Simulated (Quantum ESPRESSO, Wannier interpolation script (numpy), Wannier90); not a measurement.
# Strain and the Hall conductivities of Nb, part 2 of 2

How sensitive is the Hall response of Nb to the lattice?

Quantum ESPRESSO and Wannier90; PBE, plane waves, spinors with spin–orbit coupling; Wannier interpolation.

So far. Step 6 (Berry-phase sums): On the meshes from coarse to fine the spin Hall component z:xy at 300 K reads -71, -71 and -71 (hbar/e) S/cm. The last step changes it by under 1 %, so at the Fermi energy the sum has settled for this model. Step 7 (The state with spin–orbit coupling, Quantum ESPRESSO): The run, held to time reversal, converged; its Fermi energy lies at 17.58 eV on this program's zero.

The database entry behind the starting cell differs from later determinations by our own check (about 0.8 % long, hydrogen-cycled sample), so it need not match the best structure at ambient conditions.

## 9. Berry-phase sums

Level of this step: Wannier interpolation of PBE plane-wave DFT on spinors with spin-orbit coupling, PseudoDojo norm-conserving fully relativistic potentials; rigid bands, intrinsic parts (Wannier interpolation script (numpy)).

The same sums are made on Wannier90's model.

The input, berry.in:

```
seed = w
model = wannier90
reduce_mesh = true
fermi_energy = 17.58138
temperature = 300
threads = 8
electrons = 5
meshes = 42 42 42  90 90 90  132 132 132
outer_window = 11.46 55.14
frozen_window = 11.46 20.58
broadening = 0.05
```

Launch:

```sh
> python berry.py berry.in
```

What it wrote:

```text
Wannier interpolation of Berry-phase quantities

 bands 38, functions 18, k-points 216 (6 6 6), neighbours 12
 states in the outer window: 32 to 36; frozen: 4 to 10
 subspace: Omega_I = 18.3765 A^2 [...]; least singular value of the projections 4.06e-02; [...]; share on the trial orbitals 0.9685
 total spread 21.8674 A^2
   n      centre (A)                     spread (A^2)
   1    0.9137    0.0000    0.0005     1.2642
   2    0.0000    0.9137    0.0001     1.2642
   3   -0.9136    0.0000   -0.0005     1.2642
   4    0.0000   -0.9136   -0.0001     1.2642
   5    0.0007    0.0005   -0.8332     1.3728
   6    0.9136    0.0000    0.0000     1.2642
[...]
sums are averaged over 32 operations of the point group (16 with time reversal)
 Fermi level of the model for 5 electrons at 300 K: 17.5299 eV (-51 meV from the typed one)
 model ready after 5 s

 anomalous Hall conductivity at the Fermi level (S/cm)
   mesh            T = 0: yz          zx          xy    |  T: yz          zx          xy       seconds   points summed
   42   42   42          0.0         0.0         0.0  |         0.0         0.0         0.0       5.8     74088
   90   90   90          0.0         0.0         0.0  |         0.0         0.0         0.0       4.9     62208
  132  132  132          0.0         0.0         0.0  |         0.0         0.0         0.0      13.9    180144
 mesh 42 42 42: spin Hall z:xy x:yz y:zx    -192.7     -73.9     -84.6; orbital    5382.7    4304.9    3552.4; Nernst   0.000   0.000   0.000
 mesh 90 90 90: spin Hall z:xy x:yz y:zx    -198.9     -74.8     -85.6; orbital    5387.6    4305.2    3541.8; Nernst   0.000   0.000   0.000
 mesh 132 132 132: spin Hall z:xy x:yz y:zx    -200.1     -74.6     -85.1; orbital    5383.0    4305.2    3547.8; Nernst   0.000   0.000   0.000
 largest part removed by the averaging on the shifted mesh 42 42 42 (noise of model and mesh): ahc 0, shc 6, ohc 11

 at the Fermi level, T = 300 K: states below 5.000, density of states 1.554 /eV a cell
[...]
plasma energies xx yy zz (eV):    8.558    8.558    9.109
[...]
spin Hall conductivity ((hbar/e) S/cm); rows current, columns field
   x         0.0        0.0        0.0
             0.0        0.0      -74.6
             0.0       85.1        0.0
   y         0.0        0.0       74.6
             0.0        0.0        0.0
           -85.1        0.0        0.0
   z         0.0     -200.1        0.0
           200.1        0.0        0.0
             0.0        0.0        0.0
 orbital (atom-centred) Hall conductivity ((hbar/e) S/cm); rows current, columns field
   x         0.0        0.0        0.0
             0.0        0.0     4305.2
             0.0    -3547.8        0.0
   y         0.0        0.0    -4305.2
             0.0        0.0        0.0
          3547.8        0.0        0.0
   z         0.0     5383.0        0.0
         -5383.0        0.0        0.0
             0.0        0.0        0.0
[...]
done after 30 s
```

The job ended after 30 s (8 threads of Arm Neoverse V1, shared host; peak memory 0.33 GiB; 3.6 min of CPU time).

Counting electrons on the dense mesh moves the Fermi energy by -51 meV from the typed one; the mesh and smearing of the self-consistent run and the miss of the model all enter. All sums of the script use the moved value.

The model follows the run's bands within 1.5 eV of the Fermi energy to 8.7 meV r.m.s. and 36 meV at worst, inside the 50 and 400 meV that were set as limits.

On the meshes from coarse to fine the spin Hall component z:xy at 300 K reads -193, -199 and -200 (hbar/e) S/cm. The last step changes it by under 1 %, so at the Fermi energy the sum has settled for this model.

## 10. The other members

The remaining members follow the same steps, on meshes that follow the cell. Their meshes and the values on the three meshes of the zone sum are listed; a run whose values don't stand shows the reason.

| run | SCF mesh | Wannier mesh | finest sum | spin Hall value on the three meshes |
| --- | --- | --- | --- | --- |
| axial strain -0.020 | 9×9×9 | 6×6×6 | 132×132×132 | -148, -145, -144 |
| axial strain +0.020 | 9×9×9 | 6×6×6 | 132×132×132 | 16, 16, 17 |
| axial strain +0.040 | 9×9×9 | 6×6×6 | 132×132×132 | -38, -36, -38 |

## 11. Side by side

| run | spin Hall conductivity ((hbar/e) S/cm) | miss along the path near the Fermi energy, r.m.s. (eV) |
| --- | --- | --- |
| unstrained | -71 | 0.0148 |
| axial strain -0.040 | -200 | 0.0087 |
| axial strain -0.020 | -144 | 0.0126 |
| axial strain +0.020 | 17 | 0.0184 |
| axial strain +0.040 | -38 | 0.017 |

The runs together, line z:xy. The spin Hall conductivity, z:xy by shift of the Fermi energy, zero at the neutral filling; values in (hbar/e) S/cm:

| shift of the Fermi energy (eV) | unstrained | axial strain -0.040 | axial strain -0.020 | axial strain +0.020 | axial strain +0.040 |
| --- | --- | --- | --- | --- | --- |
| -1.50 | 456 | 413 | 424 | 504 | 519 |
| -1.35 | 97.7 | 91.2 | 88.2 | 159 | 140 |
| -1.20 | -54.9 | 20 | -36.1 | 0.4 | 17.1 |
| -1.05 | -175 | -70.3 | -112 | -169 | -154 |
| -0.90 | -295 | -212 | -266 | -298 | -299 |
| -0.75 | -370 | -330 | -361 | -352 | -333 |
| -0.60 | -332 | -568 | -456 | -244 | -170 |
| -0.45 | -501 | -327 | -430 | -509 | -399 |
| -0.30 | -149 | -230 | -178 | -141 | -219 |
| -0.15 | -77.2 | -168 | -123 | -17.1 | -18.6 |
| 0.00 | -71 | -200 | -144 | 17.1 | -37.9 |
| 0.15 | -124 | -316 | -251 | -51.6 | -193 |
| 0.30 | -273 | -379 | -410 | -222 | -195 |
| 0.45 | -343 | -465 | -511 | -241 | -225 |
| 0.60 | -376 | -588 | -476 | -376 | -396 |
| 0.75 | -342 | -440 | -366 | -328 | -343 |
| 0.90 | -319 | -348 | -326 | -309 | -311 |
| 1.05 | -305 | -316 | -307 | -296 | -298 |
| 1.20 | -285 | -290 | -284 | -280 | -292 |
| 1.35 | -270 | -273 | -264 | -279 | -305 |
| 1.50 | -260 | -272 | -257 | -273 | -301 |

The three components z:xy, x:yz and y:zx, in (ħ/e) S/cm:

| run | z:xy | x:yz | y:zx |
| --- | --- | --- | --- |
| unstrained | -71 | -71 | -71 |
| axial strain -0.040 | -200 | -75 | -85 |
| axial strain -0.020 | -144 | -66 | -96 |
| axial strain +0.020 | 17 | -162 | -162 |
| axial strain +0.040 | -38 | -175 | -170 |

## 12. A law for the trend

If no state crosses the Fermi energy abruptly, the value should move smoothly with the strain ε, and a parabola σ = c0 + c1 ε + c2 ε² should hold the slope and its change. Runs flagged as in doubt, or whose last mesh step exceeds 10 %, are not used. The run “axial strain +0.020” is left out of the fit.

| ε | computed ((hbar/e) S/cm) | fit | residual |
| --- | --- | --- | --- |
| -0.040 | -200 | -204 | 4 |
| -0.020 | -144 | -132 | -12 |
| 0.000 | -71 | -80 | 9 |
| 0.040 | -38 | -36 | -2 |

Least squares gives c0 = -79.95, c1 = 2100 and c2 = -25340 (hbar/e) S/cm, with an r.m.s. residual of 7.8. At ε = 0.020 the fit gives (-79.95) + (2100) × (0.020) + (-25340) × (0.020)² = -48, and the run left out has 17.

## 13. Results

```
spin Hall conductivity z:xy, unstrained          : -71 (hbar/e) S/cm
spin Hall conductivity z:xy, axial strain -0.040 : -200 (hbar/e) S/cm
spin Hall conductivity z:xy, axial strain -0.020 : -144 (hbar/e) S/cm
spin Hall conductivity z:xy, axial strain +0.020 : 17 (hbar/e) S/cm
spin Hall conductivity z:xy, axial strain +0.040 : -38 (hbar/e) S/cm
```

What this shows: The component that moves most, z:xy, spans -200 to 17 (ħ/e) S/cm over the 5 runs whose values stand. The fit misses the run left out by 65 (hbar/e) S/cm, a large part of the spread of 217, so this law describes the series poorly. All runs share the errors of the recipe, which such a test can't show. The non-self-consistent and interface steps are shown for the first run alone. Axial strain changes the main axis by the stated share at fixed volume. Only the intrinsic part is computed; wherever there are carriers, scattering adds side-jump and skew parts of either sign.

[Logs and program files are shortened in this print: banners, set-up blocks, solver, clock and traceback lines can be left out without a mark of their own.]

[Logs are printed without paths, hosts, clocks, repeated set-up lines and the standing remarks that a program may print on its own settings, such as how far it seeks lower states.]

[Hosts, paths, dates, database ids (printed as entryN), source tags and the programs' standing remarks are cut or masked in the printed files.]

[Where a cell is said to come from a database of computed structures, the database is the Materials Project.]

[Lattice constants of own cells that a recipe calls measured were typed without a cited source.]

[This study's Quantum ESPRESSO runs used version 7.5.]
